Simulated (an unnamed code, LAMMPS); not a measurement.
# Molecular dynamics of glassy 45P2O5-55ZnO (mol %) (85 atoms)

Wanted: a short trajectory of glassy 45P2O5-55ZnO (mol %) (85 atoms) with its pair distributions.

Main program and level: unnamed code; Kohn-Sham DFT, PBE, PAW (set soft_2), plane waves.

## (1) The starting structure

The cell holds 85 atoms: 18 P, 11 Zn and 56 O. Its edges and angles: a = 10.556 Å, b = 10.556 Å, c = 10.556 Å, α = 90.0°, β = 90.0°, γ = 90.0°. 85 atoms (18 P, 11 Zn, 56 O) placed at random at 3.06 g/cm³, melted at 4000 K for 10 ps at fixed volume with the Morse and Coulomb pair potential with partial charges (Pedone, Malavasi, Menziani, Cormack and Segre, J. Phys. Chem. B 110, 11780 (2006)). Quenched from 4000 K to 300 K at 500 K/ps and fixed volume, held 10 ps at zero pressure, then minimised at fixed cell.

Limits known from the start: The quench rate of 500 K/ps is orders of magnitude faster than experiment, which tends to freeze in extra defects. The network of bonds at the start is that of the classical potential that made the cell. Sampling is at Γ alone, for a cell whose shortest periodic width is 11 Å.

## (2) The classical run that made the cell

A classical potential supplies the starting structure, since it reaches far longer times than DFT.

This step: classical MD, Morse and Coulomb pair potential with partial charges (Pedone, Malavasi, Menziani, Cormack and Segre, J. Phys. Chem. B 110, 11780 (2006)) (LAMMPS 22 Jul 2025 - Update 4).

Contents of in.lmp:

```
# melt-quench of P18Zn11O56
units metal
atom_style charge
boundary p p p
region box block 0 10.5666 0 10.5666 0 10.5666
create_box 3 box
mass 1 30.9738   # P
mass 2 65.3800   # Zn
mass 3 15.9990   # O
create_atoms 1 random 18 671749 NULL overlap 1.5 maxtry 2000
create_atoms 2 random 11 671756 NULL overlap 1.5 maxtry 2000
create_atoms 3 random 56 671763 NULL overlap 1.5 maxtry 2000
pair_style hybrid/overlay pedone 5.5 coul/long 8.0
pair_coeff * * coul/long
pair_coeff 1 3 pedone 0.831326 2.585833 1.800790 1   # P-O
pair_coeff 2 3 pedone 0.001221 3.150679 2.851850 1   # Zn-O
pair_coeff 3 3 pedone 0.042395 1.379316 3.618701 22   # O-O
set type 1 charge 3
set type 2 charge 1.2
set type 3 charge -1.2
kspace_style pppm 1.0e-4
neigh_modify delay 0 every 1 check yes
thermo_style custom step time temp pe press density
thermo_modify norm yes
timestep 0.002
thermo 100
min_style cg
minimize 1e-4 1e-4 200 2000
reset_timestep 0
velocity all create 4000 671750 mom yes dist gaussian
fix lim all nve/limit 0.05
fix lan all langevin 4000 4000 0.2 671751 zero yes
thermo 500
run 1000 post no
# [... 10 lines left out ...]
thermo 1666
fix md all npt temp 300 300 0.2 iso 0 0 2
run 5000 post no
unfix md
thermo 100
min_style cg
minimize 0 1e-3 2000 20000
write_dump all custom glass.dump id type xs ys zs modify sort id
```

The run is started by

```console
> lmp -in in.lmp -log none -nocite
```

Numbers of over 12 decimals in the logs are rounded to 6 here.

Log:

```text
LAMMPS (22 Jul 2025 - Update 4)
Created orthogonal box = (0 0 0) to (10.5666 10.5666 10.5666)
Created 18 atoms
Created 11 atoms
Created 56 atoms
PPPM initialization ...
  G vector (1/distance) = 0.38527407
  grid = 12 12 12
  estimated relative force accuracy = 6.1101022e-05
   Step          Time           Temp          PotEng         Press         Density
         0   0              0              1.8329012      918198.8       3.057972
        95   0.19           0             -18.872978      16162.796      3.057972
Minimization stats:
  Stopping criterion = energy tolerance
  Energy initial, next-to-last, final =
      1.83290118176077  -18.8711456449851  -18.8729783519845
  Force two-norm initial, final = 398.74248 4.0482742
  Iterations, force evaluations = 95 135
   Step          Time           Temp          PotEng         Press         Density
         0   0              4000          -18.872978      55483.131      3.057972
       500   1              2028.4147     -18.776034      31434.155      3.057972
      1000   2              2274.2474     -18.783146      30380.93       3.057972
   Step          Time           Temp          PotEng         Press         Density
[... 2 lines left out ...]
      2499   4.998          3854.1253     -18.471611      36410.382      3.057972
      3332   6.664          3666.0941     -18.462143      29966.676      3.057972
      4165   8.33           3283.2976     -18.250256      25622.137      3.057972
      4998   9.996          3779.5455     -18.558876      56266.141      3.057972
      5831   11.662         4236.2098     -18.466976      31170.786      3.057972
[... 1 line left out ...]
   Step          Time           Temp          PotEng         Press         Density
[... 12 lines left out ...]
   Step          Time           Temp          PotEng         Press         Density
[... 3 lines left out ...]
     13328   26.656         243.58471     -19.054938     -4182.9514      3.034186
     14700   29.4           301.74349     -19.065654     -3929.7841      3.0668482
   Step          Time           Temp          PotEng         Press         Density
     14700   29.4           301.74349     -19.065654     -3929.9255      3.0668482
     14725   29.45          301.74349     -19.098043      1891.179       3.0668482
Minimization stats:
  Stopping criterion = linesearch alpha is zero
  Energy initial, next-to-last, final =
     -19.0656539981288  -19.0980433884789  -19.0980433884789
  Force two-norm initial, final = 12.489348 0.53249718
  Iterations, force evaluations = 25 83
```

## (3) Dynamics at 900 K

A Nosé–Hoover thermostat steers the temperature while disturbing the dynamics little. The time step is 1.0 fs.

Contents of input.yaml:

```yaml
crystal:
  lattice:
    - [10.5564, 0.0, 0.0]
    - [0.0, 10.5564, 0.0]
    - [0.0, 0.0, 10.5564]
  atoms:
    - { symbol: P, position: [0.7373, 0.03783, 0.86867] }
    - { symbol: P, position: [0.70147, 0.87884, 0.34573] }
    - { symbol: P, position: [0.17997, 0.09679, 0.94094] }
    - { symbol: P, position: [0.65117, 0.24603, 0.2473] }
    - { symbol: P, position: [0.38736, 0.14636, 0.33458] }
    - { symbol: P, position: [0.17792, 0.43806, 0.80492] }
    - { symbol: P, position: [0.20759, 0.7269, 0.85433] }
    - { symbol: P, position: [0.74955, 0.62803, 0.91562] }
    - { symbol: P, position: [0.86576, 0.95554, 0.11313] }
    - { symbol: P, position: [0.33581, 0.88231, 0.22993] }
    - { symbol: P, position: [0.81993, 0.95101, 0.60136] }
    - { symbol: P, position: [0.03846, 0.18173, 0.1771] }
    - { symbol: P, position: [0.36219, 0.09352, 0.60947] }
    - { symbol: P, position: [0.95344, 0.45822, 0.51591] }
    - { symbol: P, position: [0.41517, 0.67164, 0.40626] }
    - { symbol: P, position: [0.54046, 0.3109, 0.69269] }
    - { symbol: P, position: [0.33765, 0.41653, 0.04502] }
    - { symbol: P, position: [0.09015, 0.76879, 0.11762] }
    - { symbol: Zn, position: [0.07489, 0.47445, 0.23355] }
    - { symbol: Zn, position: [0.43526, 0.93768, 0.86386] }
    - { symbol: Zn, position: [0.52025, 0.66787, 0.1089] }
    - { symbol: Zn, position: [0.05178, 0.17084, 0.64696] }
    - { symbol: Zn, position: [0.8755, 0.33921, 0.88543] }
    - { symbol: Zn, position: [0.80434, 0.22461, 0.5159] }
    - { symbol: Zn, position: [0.23987, 0.4085, 0.4726] }
    - { symbol: Zn, position: [0.53328, 0.62837, 0.68135] }
    - { symbol: Zn, position: [0.5197, 0.18838, 0.98387] }
    - { symbol: Zn, position: [0.9631, 0.70625, 0.71721] }
    - { symbol: Zn, position: [0.69918, 0.55314, 0.32975] }
    - { symbol: O, position: [0.80488, 0.16348, 0.86498] }
    - { symbol: O, position: [0.98941, 0.31395, 0.17886] }
    - { symbol: O, position: [0.65094, 0.3881, 0.25081] }
    - { symbol: O, position: [0.96875, 0.8523, 0.11487] }
    - { symbol: O, position: [0.13789, 0.16706, 0.06658] }
    - { symbol: O, position: [0.88654, 0.82858, 0.61111] }
    - { symbol: O, position: [0.7309, 0.74018, 0.3485] }
    - { symbol: O, position: [0.31933, 0.57197, 0.43916] }
    - { symbol: O, position: [0.89868, 0.06878, 0.58353] }
    - { symbol: O, position: [0.20529, 0.58363, 0.81524] }
    - { symbol: O, position: [0.40704, 0.29816, 0.08313] }
    - { symbol: O, position: [0.56839, 0.91539, 0.31704] }
    - { symbol: O, position: [0.69288, 0.6803, 0.0381] }
    - { symbol: O, position: [0.43121, 0.21839, 0.64946] }
    - { symbol: O, position: [0.2094, 0.39279, 0.67385] }
    - { symbol: O, position: [0.22147, 0.10521, 0.60968] }
    - { symbol: O, position: [0.34384, 0.02838, 0.25417] }
    - { symbol: O, position: [0.8748, 0.69332, 0.88398] }
    - { symbol: O, position: [0.51323, 0.44603, 0.65705] }
    - { symbol: O, position: [0.39956, 0.08423, 0.46769] }
    - { symbol: O, position: [0.5471, 0.29388, 0.83391] }
    - { symbol: O, position: [0.80163, 0.96522, 0.98262] }
    - { symbol: O, position: [0.23034, 0.44709, 0.13424] }
    - { symbol: O, position: [0.5209, 0.19174, 0.29721] }
    - { symbol: O, position: [0.73885, 0.93777, 0.47756] }
    - { symbol: O, position: [0.12167, 0.7893, 0.76151] }
    - { symbol: O, position: [0.77358, 0.48672, 0.92093] }
    - { symbol: O, position: [0.34988, 0.79272, 0.34618] }
    - { symbol: O, position: [0.04594, 0.41193, 0.8516] }
    - { symbol: O, position: [0.05581, 0.65422, 0.19353] }
    - { symbol: O, position: [0.08727, 0.12682, 0.29671] }
    - { symbol: O, position: [0.93525, 0.08261, 0.13298] }
    - { symbol: O, position: [0.59767, 0.03242, 0.89763] }
    - { symbol: O, position: [0.94828, 0.32536, 0.57599] }
    - { symbol: O, position: [0.66379, 0.18662, 0.11748] }
    - { symbol: O, position: [0.10738, 0.15586, 0.83402] }
    - { symbol: O, position: [0.74867, 0.1963, 0.34136] }
    - { symbol: O, position: [0.41718, 0.83536, 0.12316] }
    - { symbol: O, position: [0.6556, 0.25909, 0.62317] }
    - { symbol: O, position: [0.33961, 0.77819, 0.85591] }
    - { symbol: O, position: [0.06192, 0.45352, 0.42032] }
    - { symbol: O, position: [0.42026, 0.53211, 0.03073] }
    - { symbol: O, position: [0.27163, 0.39122, 0.91159] }
    - { symbol: O, position: [0.13429, 0.9644, 0.96604] }
    - { symbol: O, position: [0.49958, 0.62622, 0.29832] }
    - { symbol: O, position: [0.3222, 0.09021, 0.92539] }
    - { symbol: O, position: [0.65746, 0.65984, 0.80872] }
    - { symbol: O, position: [0.8278, 0.47958, 0.44924] }
    - { symbol: O, position: [0.197, 0.84551, 0.1872] }
    - { symbol: O, position: [0.75602, 0.97614, 0.73441] }
    - { symbol: O, position: [0.78286, 0.93086, 0.23061] }
    - { symbol: O, position: [0.14917, 0.72309, 0.99131] }
    - { symbol: O, position: [0.97602, 0.55497, 0.61813] }
    - { symbol: O, position: [0.31139, 0.26346, 0.36259] }
    - { symbol: O, position: [0.49079, 0.70672, 0.52211] }
    - { symbol: O, position: [0.4179, 0.98882, 0.68571] }
kpoints:
  mp_grid: { grid: [1, 1, 1] }
hamiltonian:
  xc: pbe
scf:
  occupations: { method: fermi_dirac, width: 0.05 }
output:
  forces: true
md:
  timestep: 1.0
  n_steps: 228
  ensemble: nvt_nose_hoover
  temperature: 900
  initial_velocities: maxwell_boltzmann
  seed: 2487
```

The run is started by

```console
> dft run input.yaml --threads 4 --pin off --max-ram 8192MiB --backend cpu --events-out ev --progress --plain --runs-dir out
```

Log:

```text
Warning: md: disabling space-group detection — thermal motion breaks the input geometry's symmetry, so no spatial operation reduces the k-mesh or symmetrises the density; time reversal is kept, so that k and −k are solved as one point where they differ and the mesh holds both, and exact exchange and, on two spinor components, a DFT+U term hold to it where the run has them: [...]
Engine: dft, aarch64-unknown-linux-gnu
Pseudopotentials: kind: paw
Pseudopotential: P, paw, valence charge 5, recommended cutoff 420 eV (normal), P.paw
Pseudopotential: Zn, paw, valence charge 12, recommended cutoff 420 eV (normal), Zn.paw
Pseudopotential: O, paw, valence charge 6, recommended cutoff 420 eV (normal), O.paw
[... 5 lines on functional and potentials left out ...]
Crystal: 85 atoms, lattice volume = 1176.380 Å³
Basis set: ecut = 420 eV, 22983 PW (Γ), exchange–correlation on 144×144×144 points (8 copies of the dense FFT grid, shifted against one another)
Bands: 364, of which v1, the nominal top of the filled ones, is band 279 counted from 1 (278 counted from 0)
Symmetry: 1 space group operations
k-points: 1
[... 7 lines on functional and potentials left out ...]
Initial density: superposition of atomic densities (neutral atoms: chi_scale 0, normalization atom), corrected by the library's trained network
Initial wavefunctions: pseudopotential atomic-orbital guess
Functional: x = pbe(κ = 0.804, μ = 0.219515), c = pbe(β = 0.066725)
SCF iter   1: F=—  HF=-81902.530759 eV  |F-HF|=—  |Δ(HF+E_count)|=         —  Δρ=4.48e-3  dr2=4.10e-1  ethr=1.77e-3  ⟨swp⟩=8.0  Hψ=1831  notcnv=0  defer=50
preconditioner: auto → Resta (q_TF=auto, 2.409 Å⁻¹)  ε∞=3.8  [insulator: Δε(μ)=2.139 eV  Ē_g=15.299 eV  σ=0.050 eV  W_gap=1.00  n_scr=256 (ndim 8)  ℏωp=25.6 eV  f_vac=0.195  D(μ)=0.00/eV (n_scr^D=0)  ε∞_Penn≈3.8]
SCF iter   2: F=—  HF=-81902.440128 eV  |F-HF|=—  |Δ(HF+E_count)|=   9.06e-2  Δρ=2.25e-3  dr2=9.37e-2  ethr=7.34e-5  ⟨swp⟩=2.0  Hψ=652  notcnv=0  defer=76
SCF iter   3: F=—  HF=-81902.421278 eV  |F-HF|=—  |Δ(HF+E_count)|=   1.88e-2  Δρ=1.00e-3  dr2=2.78e-2  ethr=1.68e-5  ⟨swp⟩=3.0  Hψ=514  notcnv=0  defer=76
SCF iter   4: F=—  HF=-81902.413537 eV  |F-HF|=—  |Δ(HF+E_count)|=   7.74e-3  Δρ=4.44e-4  dr2=3.07e-3  ethr=4.99e-6  ⟨swp⟩=2.0  Hψ=512  notcnv=0  defer=76
SCF iter   5: F=—  HF=-81902.413008 eV  |F-HF|=—  |Δ(HF+E_count)|=   5.29e-4  Δρ=2.76e-4  dr2=7.63e-4  ethr=5.51e-7  ⟨swp⟩=3.0  Hψ=655  notcnv=0  defer=76
SCF iter   6: F=—  HF=-81902.412833 eV  |F-HF|=—  |Δ(HF+E_count)|=   1.76e-4  Δρ=8.95e-5  dr2=8.95e-5  ethr=1.37e-7  ⟨swp⟩=3.0  Hψ=553  notcnv=0  defer=76
SCF iter   7: F=—  HF=-81902.412710 eV  |F-HF|=—  |Δ(HF+E_count)|=   1.23e-4  Δρ=4.44e-5  dr2=2.09e-5  ethr=1.60e-8  ⟨swp⟩=3.0  Hψ=647  notcnv=0  defer=76
SCF iter   8: F=—  HF=-81902.414311 eV  |F-HF|=—  |Δ(HF+E_count)|=   1.60e-3  Δρ=1.56e-5  dr2=2.74e-6  ethr=3.74e-9  ⟨swp⟩=3.0  Hψ=590  notcnv=0  defer=76
SCF iter   9: F=—  HF=-81902.414313 eV  |F-HF|=—  |Δ(HF+E_count)|=   2.03e-6  Δρ=6.85e-6  dr2=5.06e-7  ethr=4.92e-10  ⟨swp⟩=3.0  Hψ=636  notcnv=0  defer=76
SCF iter  10: F=—  HF=-81902.414313 eV  |F-HF|=—  |Δ(HF+E_count)|=   2.07e-7  Δρ=3.78e-6  dr2=1.39e-7  ethr=9.08e-11  ⟨swp⟩=3.0  Hψ=552  notcnv=0  defer=76
SCF iter  11: F=-81902.414313 eV  HF=-81902.414313 eV  |F-HF|=1.41e-8  |Δ(HF+E_count)|=   5.11e-8  Δρ=1.21e-6  dr2=1.96e-8  ethr=1.52e-11  ⟨swp⟩=6.0  Hψ=1192  notcnv=0
SCF 1 converged in 11 iterations: F = -81902.414313 eV  dr2 = 1.96e-8
[... from here on, the SCF cycles and remarks between the steps are left out, and one step in 2 is shown ...]
md step     0: t =     0.00 fs  T =   900.0 K  F+E_penalty+E_count = -81902.41431308 eV  E_kin = 9.772056 eV  conserved = -81892.64225716 eV  (11 SCF iters)
md step     1: t =     1.00 fs  T =   886.6 K  F+E_penalty+E_count = -81902.26699907 eV  E_kin = 9.626460 eV  conserved = -81892.64054216 eV  (9 SCF iters)
md step     3: t =     3.00 fs  T =   839.3 K  F+E_penalty+E_count = -81901.74651212 eV  E_kin = 9.112509 eV  conserved = -81892.63414623 eV  (9 SCF iters)
md step     5: t =     5.00 fs  T =   795.1 K  F+E_penalty+E_count = -81901.26100592 eV  E_kin = 8.633568 eV  conserved = -81892.62818700 eV  (5 SCF iters)
md step     7: t =     7.00 fs  T =   785.9 K  F+E_penalty+E_count = -81901.15892895 eV  E_kin = 8.533439 eV  conserved = -81892.62759906 eV  (4 SCF iters)
md step     9: t =     9.00 fs  T =   814.5 K  F+E_penalty+E_count = -81901.47150248 eV  E_kin = 8.843173 eV  conserved = -81892.63267409 eV  (4 SCF iters)
md step    11: t =    11.00 fs  T =   853.1 K  F+E_penalty+E_count = -81901.89419100 eV  E_kin = 9.263046 eV  conserved = -81892.63851123 eV  (4 SCF iters)
md step    13: t =    13.00 fs  T =   868.8 K  F+E_penalty+E_count = -81902.06266892 eV  E_kin = 9.433038 eV  conserved = -81892.64053696 eV  (4 SCF iters)
md step    15: t =    15.00 fs  T =   847.1 K  F+E_penalty+E_count = -81901.82220322 eV  E_kin = 9.198215 eV  conserved = -81892.63872077 eV  (4 SCF iters)
md step    17: t =    17.00 fs  T =   795.3 K  F+E_penalty+E_count = -81901.25143058 eV  E_kin = 8.634908 eV  conserved = -81892.63536430 eV  (4 SCF iters)
md step    19: t =    19.00 fs  T =   730.7 K  F+E_penalty+E_count = -81900.54234407 eV  E_kin = 7.934099 eV  conserved = -81892.63168884 eV  (4 SCF iters)
md step    21: t =    21.00 fs  T =   673.8 K  F+E_penalty+E_count = -81899.91540403 eV  E_kin = 7.315733 eV  conserved = -81892.62849883 eV  (5 SCF iters)
md step    23: t =    23.00 fs  T =   641.3 K  F+E_penalty+E_count = -81899.55573406 eV  E_kin = 6.963628 eV  conserved = -81892.62741227 eV  (4 SCF iters)
md step    25: t =    25.00 fs  T =   638.4 K  F+E_penalty+E_count = -81899.51730489 eV  E_kin = 6.931181 eV  conserved = -81892.62934982 eV  (4 SCF iters)
[...]
md step   221: t =   221.00 fs  T =   902.0 K  F+E_penalty+E_count = -81899.69155950 eV  E_kin = 9.793378 eV  conserved = -81892.63299187 eV  (5 SCF iters)
md step   223: t =   223.00 fs  T =   881.4 K  F+E_penalty+E_count = -81899.45322368 eV  E_kin = 9.569955 eV  conserved = -81892.62975123 eV  (5 SCF iters)
md step   225: t =   225.00 fs  T =   858.0 K  F+E_penalty+E_count = -81899.18393766 eV  E_kin = 9.315784 eV  conserved = -81892.62606019 eV  (4 SCF iters)
md step   227: t =   227.00 fs  T =   851.6 K  F+E_penalty+E_count = -81899.10266937 eV  E_kin = 9.247017 eV  conserved = -81892.62501450 eV  (4 SCF iters)
md step   228: t =   228.00 fs  T =   857.4 K  F+E_penalty+E_count = -81899.16069373 eV  E_kin = 9.309818 eV  conserved = -81892.62608667 eV  (10 SCF iters)
SCF converged after 10 iterations
Free energy (F): -81899.160694 eV
Harris-Foulkes:  -81899.160694 eV  (|F-HF|=9.28e-9)
Internal energy: -81899.160694 eV  (E = F + TS)
E sigma→0 (E₀):  -81899.160694 eV
Fermi energy:    4.618658 eV
--- Per-component energies (eV) ---
  E_band       = -2244.217455
  E_kinetic    = 12709.077647
  E_local      = -55197.914337  (includes V_loc(G=0)·N_el)
  E_nonlocal   = 10064.281369
  E_hartree    = 21877.452493
  E_xc         = -6745.026618
  E_vxc        = -6934.461735  (∫ρ·V_xc dr)
  E_paw        = -39292.318873  (= ΣΔE_a)
  E_vpaw       = -6640.246549  (= ΣTr[D̂ρ^β])
  E_aug_tail   = 0.135400  (compensation charges beyond the density's cutoff)
  E_ewald      = -25314.847775
  E_smearing   = -0.000000  (= −TS)
  E_closure    = -0.000000  (closes the sum)
  Σ components = -81899.160694   (vs F -81899.160694, Δ=0.00e0)
--- Forces (eV/Å), atoms counted from 1 ---
  atom   1  P      3.73998771     2.55570278     0.87293785
  atom   2  P     -3.75529247    -2.56889177    -1.41236363
  atom   3  P     -0.24238144     0.66680155    -0.04525248
  atom   4  P     -0.82713667    -1.66450291     1.95056039
  atom   5  P     -2.89303675     1.58421343     2.11430451
  atom   6  P      1.09981903    -2.36451051     0.90328003
  atom   7  P     -1.18676527    -1.81150445     0.69845946
  atom   8  P      2.76406424     0.26391796     1.21984860
  atom   9  P      2.16529838     1.48447370     0.55206202
  atom  10  P      0.59030409     0.30998101    -2.45195854
  atom  11  P      1.95741553    -0.08202510    -0.40959456
  atom  12  P      4.85331105     1.28962135     1.08940453
  atom  13  P     -2.09792201     4.30104299    -1.50513966
  atom  14  P     -0.12161517     2.10104972    -0.83017532
[...]
atom  84  O     -2.07211666     0.55276054    -3.88248002
  atom  85  O      1.09863543    -1.61140309     0.05456861
  max |Σ_I F_I| component: 2.84e-5 eV/Å
--- MD trajectory: 228 steps, t = 0.0 → 228.0 fs ---
  final state: T = 857.4 K   F+E_penalty+E_count = -81899.16069373 eV   E_kin = 9.309818 eV
  conserved energy: peak-to-peak 1.747e-2 eV (2.055e-4 eV/atom) over 228.0 fs
```

It took 32 min on 4 threads of Arm Neoverse V1, shared host; peak memory 1.6 GiB.

Reading the cycles: dr2 is the Hartree energy of the density residual (eV), the measure of convergence; HF is the Harris–Foulkes estimate of the energy, which meets the free energy F at convergence.

The program notes that it switched symmetry off.

Rows from the run:

| time (fs) | T (K) | potential (meV/atom) | conserved (meV/atom) |
| --- | --- | --- | --- |
| 0.0 | 900 | 0.0 | 0.00 |
| 15.0 | 847 | 7.0 | 0.04 |
| 30.0 | 674 | 29.7 | 0.09 |
| 46.0 | 829 | 12.0 | 0.06 |
| 61.0 | 678 | 33.8 | 0.16 |
| 76.0 | 786 | 23.4 | 0.09 |
| 91.0 | 699 | 38.4 | 0.20 |
| 106.0 | 904 | 16.8 | 0.10 |
| 122.0 | 784 | 36.0 | 0.12 |
| 137.0 | 925 | 21.0 | 0.08 |
| 152.0 | 925 | 23.5 | 0.09 |
| 167.0 | 928 | 25.1 | 0.13 |
| 182.0 | 918 | 27.6 | 0.15 |
| 198.0 | 865 | 35.4 | 0.19 |
| 213.0 | 837 | 39.9 | 0.18 |
| 228.0 | 857 | 38.3 | 0.19 |

Mean square displacement from the first frame to the last: P 0.100 Å², Zn 0.37 Å², O 0.25 Å².

(Continued in part 2 of 3.)

[Logs are printed without paths, hosts, clocks, repeated set-up lines and the standing remarks that a program may print on its own settings, such as how far it seeks lower states.]

[Hosts, paths, dates, database ids (printed as entryN), source tags and the programs' standing remarks are cut or masked in the printed files.]
